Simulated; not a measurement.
# Where Cs_Mg puts its levels in the gap of MgF2 (P4_2/mnm)

Wanted: the transition levels of a substitutional impurity in MgF2 (P4_2/mnm), from a cell of 72 host atoms with 1 Mg taken out and 1 Cs put in.

Main program and level: unnamed code; place-levels on PBEsol runs: charge-transition levels and formation energies with image-charge correction and potential alignment at the atomic sites; PAW set soft_1.

## (1) Set-up

The cell holds 72 atoms: 23 Mg, 48 F and 1 Cs. Cell: a = 9.279 Å, b = 9.279 Å, c = 9.191 Å, α = 90.0°, β = 90.0°, γ = 90.0°. It derives from MgF2 (space group P4_2/mnm). Nearest the centre at fractional (0.500, 0.500, 0.667): Cs68 at 0.00 Å, F15 at 1.99 Å, F71 at 1.99 Å, F48 at 2.00 Å, F28 at 2.00 Å, F54 at 2.00 Å, F34 at 2.00 Å, Mg62 at 3.06 Å.

As a file:

```xyz
72
Lattice="9.2787 0.0000 0.0000 0.0000 9.2787 0.0000 0.0000 0.0000 9.1909" Properties=species:S:1:pos:R:3 pbc="T T T"
Mg    2.3197    2.3197    1.5318
Mg    0.0000    0.0000    0.0000
F     3.2315    3.2315    0.0000
F     3.7276    0.9118    1.5318
F     1.4079    1.4079    0.0000
F     0.9118    3.7276    1.5318
Mg    2.3197    2.3197    4.5955
Mg    0.0000    0.0000    3.0636
F     3.2315    3.2315    3.0636
F     3.7276    0.9118    4.5955
F     1.4079    1.4079    3.0636
F     0.9118    3.7276    4.5955
Mg    2.3197    2.3197    7.6591
Mg    0.0000    0.0000    6.1273
F     3.2315    3.2315    6.1273
F     3.7276    0.9118    7.6591
F     1.4079    1.4079    6.1273
F     0.9118    3.7276    7.6591
Mg    2.3197    6.9591    1.5318
Mg    0.0000    4.6394    0.0000
F     3.2315    7.8709    0.0000
F     3.7276    5.5512    1.5318
F     1.4079    6.0472    0.0000
F     0.9118    8.3669    1.5318
Mg    2.3197    6.9591    4.5955
Mg    0.0000    4.6394    3.0636
F     3.2315    7.8709    3.0636
F     3.7276    5.5512    4.5955
F     1.4079    6.0472    3.0636
F     0.9118    8.3669    4.5955
Mg    2.3197    6.9591    7.6591
Mg    0.0000    4.6394    6.1273
F     3.2315    7.8709    6.1273
F     3.7276    5.5512    7.6591
F     1.4079    6.0472    6.1273
F     0.9118    8.3669    7.6591
Mg    6.9591    2.3197    1.5318
Mg    4.6394    0.0000    0.0000
F     7.8709    3.2315    0.0000
F     8.3669    0.9118    1.5318
F     6.0472    1.4079    0.0000
F     5.5512    3.7276    1.5318
Mg    6.9591    2.3197    4.5955
Mg    4.6394    0.0000    3.0636
F     7.8709    3.2315    3.0636
F     8.3669    0.9118    4.5955
F     6.0472    1.4079    3.0636
F     5.5512    3.7276    4.5955
Mg    6.9591    2.3197    7.6591
Mg    4.6394    0.0000    6.1273
F     7.8709    3.2315    6.1273
F     8.3669    0.9118    7.6591
F     6.0472    1.4079    6.1273
F     5.5512    3.7276    7.6591
Mg    6.9591    6.9591    1.5318
Mg    4.6394    4.6394    0.0000
F     7.8709    7.8709    0.0000
F     8.3669    5.5512    1.5318
F     6.0472    6.0472    0.0000
F     5.5512    8.3669    1.5318
Mg    6.9591    6.9591    4.5955
Mg    4.6394    4.6394    3.0636
F     7.8709    7.8709    3.0636
F     8.3669    5.5512    4.5955
F     6.0472    6.0472    3.0636
F     5.5512    8.3669    4.5955
Mg    6.9591    6.9591    7.6591
Cs    4.6394    4.6394    6.1273
F     7.8709    7.8709    6.1273
F     8.3669    5.5512    7.6591
F     6.0472    6.0472    6.1273
F     5.5512    8.3669    7.6591
```

Known beforehand: the electronic dielectric constant, (2.03, 2.03, 2.06), and the static one, (5.73, 5.73, 4.84), from a response run on this crystal (DFPT, PBEsol) at that run's own cell.

The cell's shortest repeat is 9.2 Å.

## (2) Charge states

Levels follow from differences of total energies between charge states, each relaxed by itself.

Random displacements of about 0.05 Å break the site symmetry at the start, so that the relaxation can reach a distorted minimum if there is one. Forces are taken at one point at (¼, ¼, ¼). The cell holds 1 electron more than the neutral one, with a uniform background that keeps it neutral on the whole.

The sampling was tested on the host first: at the k-points planned (1x1x1 shifted 0.25 0.25 0.25) its energy lies 0.000 eV an atom from the dense-mesh value, under the bound of 0.02 eV set for this test; that bounds the host's error, not the defect's.

One of the inputs; charge, spin and start change from state to state.

The input, qm1.relax/input.yaml:

```yaml
crystal:
  lattice:
    - [4.63936861, 0.0, 0.0]
    - [0.0, 4.63936861, 0.0]
    - [0.0, 0.0, 3.06364118]
  atoms:
    - { symbol: Mg, position: [0.5, 0.5, 0.5] }
    - { symbol: Mg, position: [0.0, 0.0, 0.0] }
    - { symbol: F, position: [0.69653738, 0.69653738, 0.0] }
    - { symbol: F, position: [0.80346262, 0.19653738, 0.5] }
    - { symbol: F, position: [0.30346262, 0.30346262, 0.0] }
    - { symbol: F, position: [0.19653738, 0.80346262, 0.5] }
  supercell: [2, 2, 3]
  defects: [{ substitution: { at: 67, symbol: Cs } }]
total_charge: -1
basis:
  ecutwfc: 420
  xc_grid: 2
hamiltonian:
  xc: pbesol
  pseudopotentials: { kind: paw, paw: { folder: soft_1 }, xc_functional: pbe }
kpoints:
  mp_grid: { grid: [1, 1, 1], shift: [0.25, 0.25, 0.25] }
scf:
  occupations: { method: fixed }
  max_iter: 60
output:
  forces: true
  charged_corrections: { epsilon: [2.03, 2.03, 2.06], static_epsilon: [5.73, 5.73, 4.84] }
relax:
  f_tol: 0.02
  max_steps: 80
  random_displacement: { amplitude: 0.05, seed: 4217 }
checkpoint:
  write: "../qm1.relax.run"
  compress: false
  write_wavefunctions: true
  write_every: 100000
```

Launch:

```sh
> dft run input.yaml --threads 4 --pin off --max-ram 15073MiB --backend cpu --events-out ev --progress --plain --runs-dir out
```

The relaxed structure is kept and the sampling changed to a 2×2×2 shifted mesh.

The run of this state that the levels use, under PBEsol:

The input, qm1.point/input.yaml:

```yaml
crystal:
  checkpoint: "../qm1.relax.run"
  host: checkpoint
total_charge: -1
basis:
  ecutwfc: 420
  xc_grid: 2
hamiltonian:
  xc: pbesol
  pseudopotentials: { kind: paw, paw: { folder: soft_1 }, xc_functional: pbe }
kpoints:
  mp_grid: { grid: [2, 2, 2], shift: [0.5, 0.5, 0.5] }
scf:
  occupations: { method: fermi_dirac, width: 0.01 }
  max_iter: 60
output:
  forces: true
  eigenvalues: true
  charged_corrections:
    epsilon: [2.03, 2.03, 2.06]
    static_epsilon: [5.73, 5.73, 4.84]
    defect_position: [0.5, 0.5, 0.666667]
  eigenstates: { localisation: true }
  populations: true
  band_densities: [{ bands: [v1, v1] }, { bands: [c1, c1] }]
  write_density: true
  write_potential: true
  volumetric_format: npy
checkpoint:
  read: "../qm1.relax.run"
  write: "../qm1.point.run"
  compress: false
  write_wavefunctions: false
  write_every: 100000
```

Relaxations under PBEsol at one point at (¼, ¼, ¼); times on 4 threads of Arm Neoverse V2, shared host:

```
charge  moment (μB)  occupations    outcome  steps  largest displacement against the far atoms (Å)     time
    −1            0        fixed  converged     11                                            0.81  1.9 min
     0            1        fixed  converged     13                                            0.69  5.9 min
    +1            0        fixed  converged     13                                            0.67  3.7 min
    +1            2        fixed  converged     15                                            0.52  5.9 min
```

Single points under PBEsol at a 2×2×2 shifted mesh; times on 4 threads of Arm Neoverse V2, shared host:

```
charge  moment (μB)  occupations    outcome     time
    −1            0  fermi-dirac  converged     68 s
     0            1  fermi-dirac  converged  2.8 min
    +1            0  fermi-dirac  converged     91 s
    +1            2  fermi-dirac  converged  2.8 min
```

Distances (Å) from Cs68 to the nearest atoms after relaxation with PBEsol:

```
charge  moment (μB)      1.      2.      3.      4.      5.      6.
    −1            0  F 2.45  F 2.51  F 2.51  F 2.61  F 2.71  F 2.71
     0            1  F 2.36  F 2.36  F 2.44  F 2.45  F 2.60  F 2.60
    +1            0  F 2.20  F 2.21  F 2.34  F 2.34  F 2.51  F 2.52
    +1            2  F 2.29  F 2.29  F 2.36  F 2.36  F 2.47  F 2.47
```

## (3) place-levels, PBEsol

A charged cell interacts with its images and the background, and its potential has another zero than the host's. place-levels removes the first by a point-charge model, screened by the static dielectric constant since the ions have relaxed around the charge, and the second by comparing potentials at atoms far from the defect.

The host is a run of the defect-free crystal in the same cutoffs, grids and k-points, so that basis and sampling errors cancel in part in the differences. Its band edges come from a run of the primitive cell that searches the zone for them. The host is run in a cell of 18 atoms on a matching mesh. Chemical potentials are energies per atom of Mg (hcp) and Cs (bcc), run with the same functional and cutoff.

The input, levels.point.yaml:

```yaml
host:
  run: host.point.run
  levels_from: { run: edges.point.run }
states: [qm1.point.run, q0_M1.point.run, qp1.point.run, qp1_M2.point.run]
geometry_from:
  qm1.point.run: qm1.relax.run
  q0_M1.point.run: q0_M1.relax.run
  qp1.point.run: qp1.relax.run
  qp1_M2.point.run: qp1_M2.relax.run
  host.point.run: host.relax.run
chemical_potentials:
  Mg:
    energy: -1912.054729
    dataset: "<sha256 of the dataset>"
  Cs:
    energy: -5585.927087
    dataset: "<sha256 of the dataset>"
epsilon: [2.03, 2.03, 2.06]
static_epsilon: [5.73, 5.73, 4.84]
vertical:
  - { from: qm1.point.run, to: qm1.point_neutral.run }
  - { from: qp1.point.run, to: qp1.point_neutral.run }
  - { from: qp1_M2.point.run, to: qp1_M2.point_neutral.run }
```

Launch:

```sh
> dft place-levels levels.point.yaml -- --threads 4 --pin off --max-ram 15073MiB
```

Numbers of over 12 decimals in the logs are rounded to 6 here.

The log of the run:

```text
[... repeated set-up lines and file paths are left out, and long positions are rounded to six places ...]
(+1/0) 0.226 eV above the valence edge, 6.662 eV under the conduction edge
(0/-1) 1.402 eV above the valence edge, 5.486 eV under the conduction edge
formation energy of charge +1: +8.287 eV with the Fermi level at the valence edge
formation energy of charge 0: +8.513 eV with the Fermi level at the valence edge
formation energy of charge -1: +9.915 eV with the Fermi level at the valence edge
vertical -1 to 0: no energy, since no alignment is typed
  the change from vertical[0].from (qm1.point.run) to vertical[0].to (qm1.point_neutral.run): by its potential at epsilon [2.03, 2.03, 2.06] it stands at 0.571 0.451 0.667, with an rms radius of about 3.2 Å (1.4 2.0 2.2 Å across the planes of the cell's [...]
vertical +1 to 0: no energy, since no alignment is typed
  the change from vertical[1].from (qp1.point.run) to vertical[1].to (qp1.point_neutral.run): by its potential at epsilon [2.03, 2.03, 2.06] it stands at 0.457 0.544 0.667, with an rms radius of about 2.7 Å (1.4 1.4 1.7 Å across the planes of the cell's [...]
vertical +1 to 0: no energy, since no alignment is typed
  the change from vertical[2].from (qp1_M2.point.run) to vertical[2].to (qp1_M2.point_neutral.run): by its potential at epsilon [2.03, 2.03, 2.06] it stands at 0.473 0.527 0.667, with an rms radius of about 2.8 Å (1.6 1.6 1.7 Å across the planes of the cell's [...]
  edges by pbesol of host.levels_from (edges.point.run), its mesh sampled to repeats of 27.57 Å (the valence edge +0.099 eV and the conduction edge -0.585 eV from those of the host's own run), gap 6.887 eV; the host is sampled to repeats of 26.12 Å
  the defect's cells are sampled to repeats of 26.12 Å, like sampling
  charge +1: -88098.5622 eV with its correction of +0.647 eV, at epsilon [5.73, 5.73, 4.84], aligned at sites: +0.2397 eV, mean over 37 atomic sites at or beyond 4.60 Å from the defect at [0.5000, 0.5000, 0.6667], with -0.000000 for the charge's moments and [...]
  charge 0: +0.000 eV for its dipole among its images, +0.000 omitted
  charge -1: -88092.5248 eV with its correction of +0.091 eV, at epsilon [5.73, 5.73, 4.84], aligned at sites: +0.3156 eV, mean over 37 atomic sites at or beyond 4.60 Å from the defect at [0.5000, 0.5000, 0.6667], with -0.056746 for the charge's moments and [...]
  charge +1: states[3] (qp1_M2.point.run) stands 0.083 eV higher, with a moment of 2.00 μB against 0.00
  of states[2] (qp1.point.run): it parts from the run at its places by a charge that spreads by about 1.7 Å along one vector (1.6 Å or more is wide), by its potential at epsilon [2.03, 2.03, 2.06], taken for that of held ions (one typed too small widens it), [...]
  of states[1] (q0_M1.point.run): its displacements don't fall off away from the defect: farther atoms stand 0.049 Å off the host's places. [...]
  of states[0] (qm1.point.run): it parts from the run at its places by a charge that spreads by about 2.2 Å along one vector (1.6 Å or more is wide), by its potential at epsilon [2.03, 2.03, 2.06], taken for that of held ions (one typed too small widens it), [...]
  of states[3] (qp1_M2.point.run): it parts from the run at its places by a charge that spreads by about 1.7 Å along one vector (1.6 Å or more is wide), by its potential at epsilon [2.03, 2.03, 2.06], taken for that of held ions (one typed too small widens [...]
  of vertical[0].from (qm1.point.run): its displacements don't fall off away from the defect: farther atoms stand 0.058 Å off the host's places. [...]
  vertical[0].to (qm1.point_neutral.run): levels filled in part (TS 0.009 eV): its energy is of no whole electron's
  of vertical[0].to (qm1.point_neutral.run): its displacements don't fall off away from the defect: farther atoms stand 0.058 Å off the host's places. [...]
  of vertical[1].from (qp1.point.run): its displacements don't fall off away from the defect: farther atoms stand 0.058 Å off the host's places. [...]
  of vertical[1].to (qp1.point_neutral.run): its displacements don't fall off away from the defect: farther atoms stand 0.058 Å off the host's places. [...]
  of vertical[2].from (qp1_M2.point.run): its displacements don't fall off away from the defect: farther atoms stand 0.033 Å off the host's places. [...]
  vertical[2].to (qp1_M2.point_neutral.run): levels filled in part (TS 0.014 eV): its energy is of no whole electron's
  of vertical[2].to (qp1_M2.point_neutral.run): its displacements don't fall off away from the defect: farther atoms stand 0.033 Å off the host's places. [...]
```

Run time: 0.44 s. Hardware: 4 threads of Arm Neoverse V2, shared host.

Levels between the charges placed, in eV above the valence top:

```
        gap (eV)  (+1/0)  (0/−1)
PBEsol      6.89    0.23    1.40
```

Corrections by state:

```
charge  moment (μB)  image terms and alignment (eV)  band filling (eV)                               ε used  over the lowest of its charge, as the program ranks them, band filling apart (eV)
    +1          0.0                           0.647                  -  principal values (4.84, 5.73, 5.73)                                                                              0.000
     0          1.0                           0.000                  -                                    -                                                                              0.000
    −1          0.0                           0.091                  -  principal values (4.84, 5.73, 5.73)                                                                              0.000
    +1          2.0                           0.661                  -  principal values (4.84, 5.73, 5.73)                                                                              0.083
```

The charged structures listed were also run neutral, and place-levels reads from each pair, by the potential or the spins, how wide the charge is by which they differ; that can be the carrier of either run.

```
charge  rms radius (Å)  spread where it is widest against the cell (Å)  wide from (Å)  reading
    +1             2.7                                            1.72           1.59     wide
    −1             3.2                                            2.15           1.59     wide
```

The neutral runs of these pairs need not share the spin of the lowest neutral state, and very wide values only mean spread over the cell.

From the program's caveats on the states, each cut to its opening words:

- charge +1, +1 (2 μB): it parts from the run at its places by a charge that spreads by about 1.7 Å along one vector (1.6 Å or more is wide), by its potential at epsilon [2.03, 2.03, [...]
- charge +1, −1: its displacements don't fall off away from the defect: farther atoms stand 0.058 Å off the host's places
- charge 0 (1 μB): its displacements don't fall off away from the defect: farther atoms stand 0.049 Å off the host's places
- charge −1: it parts from the run at its places by a charge that spreads by about 2.2 Å along one vector (1.6 Å or more is wide), by its potential at epsilon [2.03, 2.03, [...]
- charge −1: its alignment with the host at atomic sites is doubtful: the mean over the far sites moves by +0.0846 eV from their farther parts to their nearer, more than [...]
- charge −1: the far atoms show a dipole or second moment of the defect's charge, for which the correction takes or leaves out 0.057 eV: further moments aren't read, and [...]
- charge +1 (2 μB): its alignment with the host at atomic sites is doubtful: the mean over the far sites moves by +0.1085 eV from their farther parts to their nearer, more than [...]
- charge +1 (2 μB): its displacements don't fall off away from the defect: farther atoms stand 0.033 Å off the host's places

Chemical potentials of the elements' reference phases, run alike. Formation energies (elemental references), with the Fermi level at the valence top and at the conduction bottom (gap 6.89 eV):

```
charge  at valence top (eV)  at conduction bottom (eV)  correction included (eV)
    +1                 8.29                      15.17                      0.65
     0                 8.51                       8.51                      0.00
    −1                 9.91                       3.03                      0.09
```

| Fermi level (eV) | lowest formation energy (eV) |
| --- | --- |
| 0.00 | 8.29 |
| 0.63 | 8.51 |
| 1.25 | 8.51 |
| 1.88 | 8.04 |
| 2.50 | 7.41 |
| 3.13 | 6.79 |
| 3.76 | 6.16 |
| 4.38 | 5.53 |
| 5.01 | 4.90 |
| 5.64 | 4.28 |
| 6.26 | 3.65 |
| 6.89 | 3.03 |

## (4) The same at the relaxations' own k-points

The relaxations' own energies give the levels at their sampling, for comparison.

The input, levels.relax_mesh.yaml:

```yaml
host:
  run: host.relax.run
  levels_from: { run: edges.relax.run }
states: [qm1.relax.run, q0_M1.relax.run, qp1.relax.run, qp1_M2.relax.run]
chemical_potentials:
  Mg:
    energy: -1912.054729
    dataset: "<sha256 of the dataset>"
  Cs:
    energy: -5585.927087
    dataset: "<sha256 of the dataset>"
```

Launch:

```sh
> dft place-levels levels.relax_mesh.yaml -- --threads 4 --pin off --max-ram 15073MiB
```

The log of the run:

```text
(+1/0) 0.216 eV above the valence edge, 6.671 eV under the conduction edge
(0/-1) 1.399 eV above the valence edge, 5.489 eV under the conduction edge
formation energy of charge +1: +8.300 eV with the Fermi level at the valence edge
formation energy of charge 0: +8.516 eV with the Fermi level at the valence edge
formation energy of charge -1: +9.914 eV with the Fermi level at the valence edge
  edges by pbesol of host.levels_from (edges.relax.run), its mesh sampled to repeats of 27.57 Å (the valence edge +0.099 eV and the conduction edge -0.585 eV from those of the host's own run), gap 6.887 eV; the host is sampled to repeats of 13.06 Å
[... the lines on each state left out ...]
```

The job ended after 0.17 s (4 threads).

Levels between neighbouring charges, in eV above the valence top:

```
                        gap (eV)  (+1/0)  (0/−1)
one point at (¼, ¼, ¼)      6.89    0.22    1.40
  a 2×2×2 shifted mesh      6.89    0.23    1.40
```

Going from one point at (¼, ¼, ¼) to a 2×2×2 shifted mesh moves the levels that carry no band-filling term by up to 0.01 eV and formation energies against the elements by up to 0.01 eV.

## (5) What came out

```json
{
  "gap of the host": "6.89 eV (PBEsol)",
  "level (plus 1/0)": "0.23 eV above the valence top",
  "level (0/minus 1)": "1.40 eV above the valence top",
  "lowest of the charges placed, just above the valence top (0.02 eV)": "+1",
  "lowest of the charges placed, just below the conduction bottom (0.02 eV)": "−1",
  "lowest formation energy at mid-gap of the charges run, elemental references": "6.47 eV"
}
```

In words: Of the charges placed (−1, 0 and +1), the lowest changes at 0.23 eV (+1/0) and 1.40 eV (0/−1) above the valence top, in a gap of 6.89 eV. (+1/0) lies nearer to a band edge than the share of the finite-size correction in it (0.65 eV), and that correction holds for a localised charge alone. Charges above +1 and below −1 were not placed, so these runs say nothing of levels that involve them. States placed: +1 at 0 μB and 2 μB; 0 at 1 μB; −1 at 0 μB. Other spin states or structures, where not listed, weren't placed. Cs is taken at its element; compounds, which aren't counted here, bound the chemical potentials and would shift these formation energies. Going from one point at (¼, ¼, ¼) to a 2×2×2 shifted mesh moves the levels that carry no band-filling term by up to 0.01 eV and formation energies against the elements by up to 0.01 eV. The program doubts the alignment of potentials for at least one state, a sign that the cell is small. What this leaves open: PBEsol makes the gap too small and tends to spread out bound carriers; where a gas molecule sets a chemical potential or the host's formation energy, its binding is uncorrected; spin–orbit coupling, which can matter with heavy atoms, is left out.

[Logs are printed without paths, hosts, clocks, repeated set-up lines and the standing remarks that a program may print on its own settings, such as how far it seeks lower states.]

[Hosts, paths, dates, database ids (printed as entryN), source tags and the programs' standing remarks are cut or masked in the printed files.]

[Where a table of states has a column of steps, it counts the stored structures, which are thinned; the runs took as many ionic steps or more.]

[A defect's name tells the site on which it was built; relaxed atoms can leave that site.]

[For some hosts the program warned that the k-mesh of the response run may be too coarse for force constants and the static dielectric constant; such warnings are not shown here.]
